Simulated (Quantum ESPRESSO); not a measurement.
# Calcium: heat capacity C_V against temperature, fitted and tested on a withheld row

This is not the structure that Ca takes at ambient pressure and room temperature (fcc); it is a model or a phase of other conditions.

The database entry behind the starting cell lists a temperature of 740 K, so it need not match the best structure at ambient conditions.

System: Calcium, 1 Ca in the cell, space group Im-3m. Cell as run: a = 3.658, b = 3.658, c = 3.658 Å, angles 70.5, 109.5, 70.5°, 1 atoms. From the study “Calcium (Im-3m): from the cell to the phonon bands”.

Method: DFT LDA, scalar-relativistic, plane waves, PseudoDojo norm-conserving pseudopotentials (Quantum ESPRESSO 7.5). Settings shared by all rows: cutoff 79 Ry, 12×12×12 k-mesh, Marzari-Vanderbilt occupations, smearing width 0.02 Ry, 4×4×4 q-mesh, acoustic sum rule “simple”, DOS mesh 15×15×15. These are harmonic frequencies at zero temperature: anharmonic shifts and linewidths and thermal expansion are left out.

Harmonic thermodynamic functions per atom, summed over the density of states scaled to three modes an atom; melting is ignored.

Results; the value marked ? is withheld:

```
temperature (K)  heat capacity C_V (J/mol-atom/K)
              0                              0.00
             50                             11.16
            100                             19.60
            200                             23.41
            300                             24.24
            400                             24.54
            500                                 ?
            600                             24.76
            700                             24.81
            800                             24.84
            900                             24.86
           1000                             24.88
```

**Question.** Choose a law, fit it, and give the withheld heat capacity C_V (temperature = 500 K).

**Law.** At high temperature the harmonic heat capacity approaches 3R as C_V = 3R (1 − Θ²/20T² + b/T⁴), a parabola in 1/T², with Θ the second-moment Debye temperature. Only rows above 0.85 × 3R are used. In symbols, C_V = c0 + c1 w + c2 w², w = 10⁴/T², with heat capacity C_V in J/mol-atom/K.

**Fit.** Least squares on 8 rows gives c0 = 24.9413, c1 = -6.4883 and c2 = 1.4557.

| temperature (K) | w | computed | fit | computed − fit |
| --- | --- | --- | --- | --- |
| 200 | 0.25 | 23.41 | 23.410 | 0.000 |
| 300 | 0.11111 | 24.24 | 24.238 | 0.002 |
| 400 | 0.0625 | 24.54 | 24.541 | -0.001 |
| 600 | 0.027778 | 24.76 | 24.762 | -0.002 |
| 700 | 0.020408 | 24.81 | 24.809 | 0.001 |
| 800 | 0.015625 | 24.84 | 24.840 | 0.000 |
| 900 | 0.012346 | 24.86 | 24.861 | -0.001 |
| 1000 | 0.01 | 24.88 | 24.877 | 0.003 |

The intercept, 24.94, stands against 3R = 24.94 J/(mol K). From the linear term, Θ = √(−20 × 10⁴ c1 / c0) = 228 K.

**Prediction.** At temperature = 500 K, w = 0.04, so the law predicts 24.684 J/mol-atom/K. The computed value is 24.69 J/mol-atom/K, within one unit of its last digit of the prediction. The row lies between fitted rows, so this is an interpolation. The miss is of the size of the rounding of the printed values.

Measured cost of this study's runs, whether or not they are used above (LDA, Ca, 1 atom, k-mesh 12×12×12, cutoff 79 Ry), on shared hosts:

| program | run | q-mesh | hardware | wall time |
| --- | --- | --- | --- | --- |
| Quantum ESPRESSO's pw.x | SCF | – | 4 MPI ranks of Arm Neoverse V1 | 9 s |
| Quantum ESPRESSO's ph.x | phonons by linear response | 4×4×4 | 4 MPI ranks of Arm Neoverse V1 | 41 min |
| Quantum ESPRESSO's matdyn.x | phonon density of states | 4×4×4 | 1 thread of Arm Neoverse V1 | 1.7 s |

Each time is that of one step. Some steps read the files of earlier runs, which need not all be listed here.

[Host names and launcher messages were left out of these logs when they were recorded.]

[Logs are printed without paths, hosts, clocks, repeated set-up lines and the standing remarks that a program may print on its own settings, such as how far it seeks lower states.]

[Hosts, paths, dates, database ids (printed as entryN), source tags and the programs' standing remarks are cut or masked in the printed files.]
